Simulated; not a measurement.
# MgTe: what the settings do to the optical spectrum

Aim: to see which settings the spectrum of MgTe depends on, and what each costs.

Method: DFT, PBE, plane-wave PAW, default files, scalar-relativistic, independent-particle optical response without local fields.

**1. Starting point**

Symmetry: F-43m, No. 216, cubic system. Conventional cell: a = 6.464 Å, b = 6.464 Å, c = 6.464 Å, α = 90.00°, β = 90.00°, γ = 90.00°. Nearest to Te lie 4 Mg at 2.80 Å. Mg has 4 Te at 2.80 Å nearest. Farther neighbours and most contacts between anions are not listed.

**2. Spectrum**

The spectrum is a sum over vertical transitions between filled and empty bands at the fixed density, so many empty bands are needed.

input.yaml reads:

```yaml
crystal:
  lattice:
    - [0.0, 3.2319988239, 3.2319988239]
    - [3.2319988239, 0.0, 3.2319988239]
    - [3.2319988239, 3.2319988239, 0.0]
  atoms:
    - { symbol: Te, position: [0.25, 0.25, 0.25] }
    - { symbol: Mg, position: [0.0, 0.0, 0.0] }
kpoints:
  mp_grid: { grid: [7, 7, 7] }
scf:
  occupations: { method: fixed }
hamiltonian:
  xc: pbe
  pseudopotentials: { kind: paw }
output:
  optics:
    e_range: [0, 14]
    de: 0.05
    sigma: 0.1
    nscf_kmesh: { grid: [6, 6, 6] }
    bands: { spectra_wanted_up_to: 14 }
```

Started as:

```bash
$ dft run input.yaml --threads 4 --pin off --max-ram 8192MiB --backend cpu --events-out ev --progress --plain --runs-dir out
```

Numbers of over 12 decimals in the logs are rounded to 6 here.

The log of the run:

```text
[...]
Crystal: 2 atoms, lattice volume = 67.522 Å³
Basis set: ecut = 420 eV, 1363 PW (Γ)
Bands: 17, of which v1, the nominal top of the filled ones, is band 13 counted from 1 (12 counted from 0)
[...]
Space group: F-43m (ITA 216), of the structure as read, at distance tolerance 4.1e-5 Å
k-points: 20 of 343 (time reversal used)
[...]
preconditioner: auto → none  [insulator: Δε(μ)=2.409 eV  Ē_g=9.135 eV  n_scr=14 (ndim 8)  ℏωp=12.8 eV  f_vac=0.114  ε∞_Penn≈3.0]
[...]
SCF 1 converged in 8 iterations: F = -8905.520046 eV  dr2 = 3.25e-13
[...]
SCF converged after 8 iterations
Free energy (F): -8905.520046 eV
[...]
Fermi energy:    4.299878 eV
[...]
(head of the table of spectra)
# eps_inf(xx yy zz) = 6.052613 6.052613 6.052613
# eps_inf_bands = all
# eps_inf_summed_bands(xx yy zz) = 5.994484 5.994484 5.994484
# eps_inf_completed(xx yy zz) = 6.052613 6.052613 6.052613
# k_sum = mesh_cells
# eps2_relative_error = 0.0034
# eps_inf_relative_error = 0.0037
# f_sum_n_eff(xx yy zz) = 11.168906 11.168906 11.168906 of n_electrons = 26.000000
# f_sum_n_eff_momentum_only(xx yy zz) = 7.634976 7.634976 7.634976
# n_bands = 33
# n_bands_set_by = photon_energy
# valid_up_to_ev = 21.157564
# evaluated_top_ev = 99.650000
# all_electron_strengths = true
# band_completion = completed
# lanczos_steps = 8
# wanted_up_to_ev = 14.000000
# change_inside_cells = 0.0004 (estimated)
```

Wall time 13 s (4 threads of AMD EPYC (Zen 3), shared host); peak memory 0.61 GiB; 44 s of CPU time.

Numbers from this step:

| Quantity | Value |
| --- | --- |
| electronic dielectric constant ε∞, mean over x, y and z (by symmetry where fewer were run) | 6.053 |
| absorption onset, first axis (α over 10⁴ cm⁻¹, or the direct gap if that lies higher) | 2.451 eV |
| main peak of Im epsilon, first axis | 4.625 eV |
| photocurrent from vertical transitions in a film 500 nm thick on a perfect mirror (two passes), AM1.5G, no front reflection, all carriers collected | 6.626 mA/cm² |
| least direct gap on the mesh | 2.420 eV |
| bands summed | 33 |
| spectra valid up to | 21.16 eV |
| program's estimate of the k-sum error in Im epsilon | 0.34 % |
| electrons in the f-sum | 11.17 |

Table of Im ε, any direction by photon energy; read off at these points:

photon energy (eV), Im ε, any direction and a bar:
```
     2.00        0.0 
     2.50        0.4 
     3.00        1.1 #
     3.50        2.0 ###
     4.00        7.5 ##########
     4.50       17.5 ########################
     4.65       21.7 ##############################
     5.00       11.0 ###############
     5.50        6.4 #########
     6.00       10.0 ##############
     6.50        6.6 #########
     7.00        4.1 ######
     7.50        3.1 ####
     8.00        2.5 ###
     8.50        2.0 ###
     9.00        1.3 ##
     9.50        1.0 #
    10.00        0.9 #
    10.50        0.6 #
    11.00        0.5 #
    11.50        0.4 #
    12.00        0.4 #
    12.50        0.4 #
    13.00        0.4 #
    13.50        0.4 #
    14.00        0.3
```

The most distinct maxima of the Im ε, any direction lie at 4.65 and 6.05 eV, the highest at 4.65 eV. 

**3. Scissors of 0.4 eV**

A scissors shift moves all empty bands up rigidly, as a cheap stand-in for the quasiparticle correction.

input.yaml, as its differences from that of step 2:

```diff
@@ -20,2 +20,3 @@
     sigma: 0.1
+    scissors: 0.4
     nscf_kmesh: { grid: [6, 6, 6] }
```

The log of the run:

```text
[...]
Crystal: 2 atoms, lattice volume = 67.522 Å³
Basis set: ecut = 420 eV, 1363 PW (Γ)
Bands: 17, of which v1, the nominal top of the filled ones, is band 13 counted from 1 (12 counted from 0)
[...]
k-points: 20 of 343 (time reversal used)
[...]
SCF 1 converged in 8 iterations: F = -8905.520046 eV  dr2 = 3.25e-13
[...]
SCF converged after 8 iterations
Free energy (F): -8905.520046 eV
[...]
Fermi energy:    4.299878 eV
[...]
(head of the table of spectra)
# eps_inf(xx yy zz) = 5.685198 5.685198 5.685198
# eps_inf_bands = all
# eps_inf_summed_bands(xx yy zz) = 5.627441 5.627441 5.627441
# eps_inf_completed(xx yy zz) = 5.685198 5.685198 5.685198
# k_sum = mesh_cells
# eps2_relative_error = 0.0034
# eps_inf_relative_error = 0.0037
# f_sum_n_eff(xx yy zz) = 11.168906 11.168906 11.168906 of n_electrons = 26.000000
# f_sum_n_eff_momentum_only(xx yy zz) = 7.634976 7.634976 7.634976
# n_bands = 33
# n_bands_set_by = photon_energy
# valid_up_to_ev = 21.557564
# evaluated_top_ev = 100.050000
# all_electron_strengths = true
# band_completion = completed
# lanczos_steps = 8
# wanted_up_to_ev = 14.000000
# change_inside_cells = 0.0004 (estimated)
```

The job ended after 15 s (4 threads; peak memory 0.61 GiB).

Read-outs, printed or worked out from the files:

| Property | Result |
| --- | --- |
| electronic dielectric constant ε∞, mean over x, y and z (by symmetry where fewer were run) | 5.685 |
| absorption onset, first axis (α over 10⁴ cm⁻¹, or the direct gap if that lies higher) | 2.837 eV |
| main peak of Im epsilon, first axis | 5.025 eV |
| photocurrent from vertical transitions in a film 500 nm thick on a perfect mirror (two passes), AM1.5G, no front reflection, all carriers collected | 2.715 mA/cm² |
| least direct gap on the mesh | 2.820 eV |
| spectra valid up to | 21.56 eV |

The runs together. Im ε against photon energy; read off at these points:

```
photon energy (eV)  base run  scissors of 0.4 eV
              2.00         0                   0
              2.50     0.361                   0
              3.00      1.07               0.579
              3.50      2.02                1.18
              4.00      7.46                3.38
              4.50      17.5                8.21
              4.65      21.7                10.1
              5.00      11.0                21.7
              5.50      6.44                9.42
              6.00      9.97                8.05
              6.50      6.56                9.94
              7.00      4.05                5.99
              7.50      3.14                3.71
              8.00      2.48                2.91
              8.50      1.96                2.37
              9.00      1.34                1.90
              9.50      1.03                1.27
             10.00     0.944               0.959
             10.50     0.602               0.911
             11.00     0.485               0.563
             11.50     0.430               0.467
             12.00     0.443               0.433
             12.50     0.410               0.433
             13.00     0.408               0.426
             13.50     0.389               0.397
             14.00     0.323               0.360
```

ε∞ goes from 6.05 to 5.69, the least direct gap goes from 2.42 to 2.82 eV, the onset goes from 2.45 to 2.84 eV and the main peak goes from 4.63 to 5.03 eV, at about the same cost.

**4. Scissors of 0.8 eV**

The gap is opened by hand; the transitions move up and the static response falls.

input.yaml, as its differences from that of step 3:

```diff
@@ -20,3 +20,3 @@
     sigma: 0.1
-    scissors: 0.4
+    scissors: 0.8
     nscf_kmesh: { grid: [6, 6, 6] }
```

The log of the run:

```text
[...]
Crystal: 2 atoms, lattice volume = 67.522 Å³
Basis set: ecut = 420 eV, 1363 PW (Γ)
Bands: 17, of which v1, the nominal top of the filled ones, is band 13 counted from 1 (12 counted from 0)
[...]
k-points: 20 of 343 (time reversal used)
[...]
SCF 1 converged in 8 iterations: F = -8905.520046 eV  dr2 = 3.25e-13
[...]
SCF converged after 8 iterations
Free energy (F): -8905.520046 eV
[...]
Fermi energy:    4.299878 eV
[...]
(head of the table of spectra)
# eps_inf(xx yy zz) = 5.371106 5.371106 5.371106
# eps_inf_bands = all
# eps_inf_summed_bands(xx yy zz) = 5.311221 5.311221 5.311221
# eps_inf_completed(xx yy zz) = 5.371106 5.371106 5.371106
# k_sum = mesh_cells
# eps2_relative_error = 0.0035
# eps_inf_relative_error = 0.0037
# f_sum_n_eff(xx yy zz) = 10.870963 10.870963 10.870963 of n_electrons = 26.000000
# f_sum_n_eff_momentum_only(xx yy zz) = 7.573155 7.573155 7.573155
# n_bands = 32
# n_bands_set_by = photon_energy
# valid_up_to_ev = 21.478119
# evaluated_top_ev = 100.200000
# all_electron_strengths = true
# band_completion = completed
# lanczos_steps = 8
# wanted_up_to_ev = 14.000000
# change_inside_cells = 0.0004 (estimated)
```

Elapsed: 13 s, on 4 threads; peak memory 0.61 GiB; 42 s of CPU time.

Read-outs, printed or worked out from the files:

```
electronic dielectric constant ε∞, mean over x, y and z (by symmetry where fewer were run)                                                          : 5.371
absorption onset, first axis (α over 10⁴ cm⁻¹, or the direct gap if that lies higher)                                                               : 3.226 eV
main peak of Im epsilon, first axis                                                                                                                 : 5.425 eV
photocurrent from vertical transitions in a film 500 nm thick on a perfect mirror (two passes), AM1.5G, no front reflection, all carriers collected : 0.9483 mA/cm²
least direct gap on the mesh                                                                                                                        : 3.220 eV
bands summed                                                                                                                                        : 32
spectra valid up to                                                                                                                                 : 21.48 eV
program's estimate of the k-sum error in Im epsilon                                                                                                 : 0.35 %
electrons in the f-sum                                                                                                                              : 10.87
```

The runs together. Table of Im ε by photon energy; read off at these points:

```
photon energy (eV)  base run  scissors of 0.8 eV
              2.00         0                   0
              2.50     0.361                   0
              3.00      1.07              1.4e-4
              3.50      2.02               0.727
              4.00      7.46                1.32
              4.50      17.5                6.26
              4.65      21.7                7.49
              5.00      11.0                9.38
              5.50      6.44                20.0
              6.00      9.97                8.16
              6.50      6.56                9.17
              7.00      4.05                9.62
              7.50      3.14                5.55
              8.00      2.48                3.48
              8.50      1.96                2.69
              9.00      1.34                2.28
              9.50      1.03                1.72
             10.00     0.944                1.21
             10.50     0.602               0.905
             11.00     0.485               0.819
             11.50     0.430               0.530
             12.00     0.443               0.450
             12.50     0.410               0.438
             13.00     0.408               0.424
             13.50     0.389               0.455
             14.00     0.323               0.395
```

ε∞ goes from 6.05 to 5.37, the least direct gap goes from 2.42 to 3.22 eV, the onset goes from 2.45 to 3.23 eV and the main peak goes from 4.63 to 5.43 eV, at about the same cost.

**5. Scissors of 1.2 eV**

input.yaml, as its differences from that of step 4:

```diff
@@ -20,3 +20,3 @@
     sigma: 0.1
-    scissors: 0.8
+    scissors: 1.2
     nscf_kmesh: { grid: [6, 6, 6] }
```

The log of the run:

```text
[...]
Crystal: 2 atoms, lattice volume = 67.522 Å³
Basis set: ecut = 420 eV, 1363 PW (Γ)
Bands: 17, of which v1, the nominal top of the filled ones, is band 13 counted from 1 (12 counted from 0)
[...]
k-points: 20 of 343 (time reversal used)
[...]
SCF 1 converged in 8 iterations: F = -8905.520046 eV  dr2 = 3.25e-13
[...]
SCF converged after 8 iterations
Free energy (F): -8905.520046 eV
[...]
Fermi energy:    4.299878 eV
[...]
(head of the table of spectra)
# eps_inf(xx yy zz) = 5.098623 5.098623 5.098623
# eps_inf_bands = all
# eps_inf_summed_bands(xx yy zz) = 5.036763 5.036763 5.036763
# eps_inf_completed(xx yy zz) = 5.098623 5.098623 5.098623
# k_sum = mesh_cells
# eps2_relative_error = 0.0035
# eps_inf_relative_error = 0.0037
# f_sum_n_eff(xx yy zz) = 10.601110 10.601110 10.601110 of n_electrons = 26.000000
# f_sum_n_eff_momentum_only(xx yy zz) = 7.511332 7.511332 7.511332
# n_bands = 31
# n_bands_set_by = photon_energy
# valid_up_to_ev = 20.545666
# evaluated_top_ev = 99.750000
# all_electron_strengths = true
# band_completion = completed
# lanczos_steps = 8
# wanted_up_to_ev = 14.000000
# change_inside_cells = 0.0004 (estimated)
```

Run time: 13 s. Hardware: 4 threads; peak memory 0.61 GiB.

Numbers from this step:

```
electronic dielectric constant ε∞, mean over x, y and z (by symmetry where fewer were run)                                                          : 5.099
absorption onset, first axis (α over 10⁴ cm⁻¹, or the direct gap if that lies higher)                                                               : 3.620 eV
main peak of Im epsilon, first axis                                                                                                                 : 5.825 eV
photocurrent from vertical transitions in a film 500 nm thick on a perfect mirror (two passes), AM1.5G, no front reflection, all carriers collected : 0.2453 mA/cm²
least direct gap on the mesh                                                                                                                        : 3.620 eV
bands summed                                                                                                                                        : 31
spectra valid up to                                                                                                                                 : 20.55 eV
electrons in the f-sum                                                                                                                              : 10.60
```

The runs together. The Im ε by photon energy; read off at these points:

| photon energy (eV) | base run | scissors of 1.2 eV |
| --- | --- | --- |
| 2.00 | 0 | 0 |
| 2.50 | 0.361 | 0 |
| 3.00 | 1.07 | 0 |
| 3.50 | 2.02 | 0.00920 |
| 4.00 | 7.46 | 0.842 |
| 4.50 | 17.5 | 1.47 |
| 4.65 | 21.7 | 1.80 |
| 5.00 | 11.0 | 7.52 |
| 5.50 | 6.44 | 11.0 |
| 5.85 | 8.38 | 21.7 |
| 6.00 | 9.97 | 15.3 |
| 6.50 | 6.56 | 7.17 |
| 7.00 | 4.05 | 8.45 |
| 7.50 | 3.14 | 8.64 |
| 8.00 | 2.48 | 4.99 |
| 8.50 | 1.96 | 3.14 |
| 9.00 | 1.34 | 2.62 |
| 9.50 | 1.03 | 2.18 |
| 10.00 | 0.944 | 1.55 |
| 10.50 | 0.602 | 1.16 |
| 11.00 | 0.485 | 0.892 |
| 11.50 | 0.430 | 0.724 |
| 12.00 | 0.443 | 0.509 |
| 12.50 | 0.410 | 0.439 |
| 13.00 | 0.408 | 0.442 |
| 13.50 | 0.389 | 0.417 |
| 14.00 | 0.323 | 0.453 |

ε∞ goes from 6.05 to 5.10, the least direct gap goes from 2.42 to 3.62 eV, the onset goes from 2.45 to 3.62 eV and the main peak goes from 4.63 to 5.83 eV, at about the same cost.

**6. Scissors of 1.6 eV**

input.yaml, as its differences from that of step 5:

```diff
@@ -20,3 +20,3 @@
     sigma: 0.1
-    scissors: 1.2
+    scissors: 1.6
     nscf_kmesh: { grid: [6, 6, 6] }
```

The log of the run:

```text
[...]
Crystal: 2 atoms, lattice volume = 67.522 Å³
Basis set: ecut = 420 eV, 1363 PW (Γ)
Bands: 17, of which v1, the nominal top of the filled ones, is band 13 counted from 1 (12 counted from 0)
[...]
k-points: 20 of 343 (time reversal used)
[...]
SCF 1 converged in 8 iterations: F = -8905.520046 eV  dr2 = 3.25e-13
[...]
SCF converged after 8 iterations
Free energy (F): -8905.520046 eV
[...]
Fermi energy:    4.299878 eV
[...]
(head of the table of spectra)
# eps_inf(xx yy zz) = 4.860094 4.860094 4.860094
# eps_inf_bands = all
# eps_inf_summed_bands(xx yy zz) = 4.798640 4.798640 4.798640
# eps_inf_completed(xx yy zz) = 4.860094 4.860094 4.860094
# k_sum = mesh_cells
# eps2_relative_error = 0.0035
# eps_inf_relative_error = 0.0037
# f_sum_n_eff(xx yy zz) = 10.601110 10.601110 10.601110 of n_electrons = 26.000000
# f_sum_n_eff_momentum_only(xx yy zz) = 7.511332 7.511332 7.511332
# n_bands = 31
# n_bands_set_by = photon_energy
# valid_up_to_ev = 20.945666
# evaluated_top_ev = 100.150000
# all_electron_strengths = true
# band_completion = completed
# lanczos_steps = 8
# wanted_up_to_ev = 14.000000
# change_inside_cells = 0.0004 (estimated)
```

Elapsed: 15 s, on 4 threads; peak memory 0.6 GiB.

Numbers from this step:

```
electronic dielectric constant ε∞, mean over x, y and z (by symmetry where fewer were run) : 4.860
absorption onset, first axis (α over 10⁴ cm⁻¹, or the direct gap if that lies higher)      : 4.020 eV
main peak of Im epsilon, first axis                                                        : 6.225 eV
least direct gap on the mesh                                                               : 4.020 eV
spectra valid up to                                                                        : 20.95 eV
```

(Part 1 of 2 ends here.)

[Logs are printed without paths, hosts, clocks, repeated set-up lines and the standing remarks that a program may print on its own settings, such as how far it seeks lower states.]

[Hosts, paths, dates, database ids (printed as entryN), source tags and the programs' standing remarks are cut or masked in the printed files.]
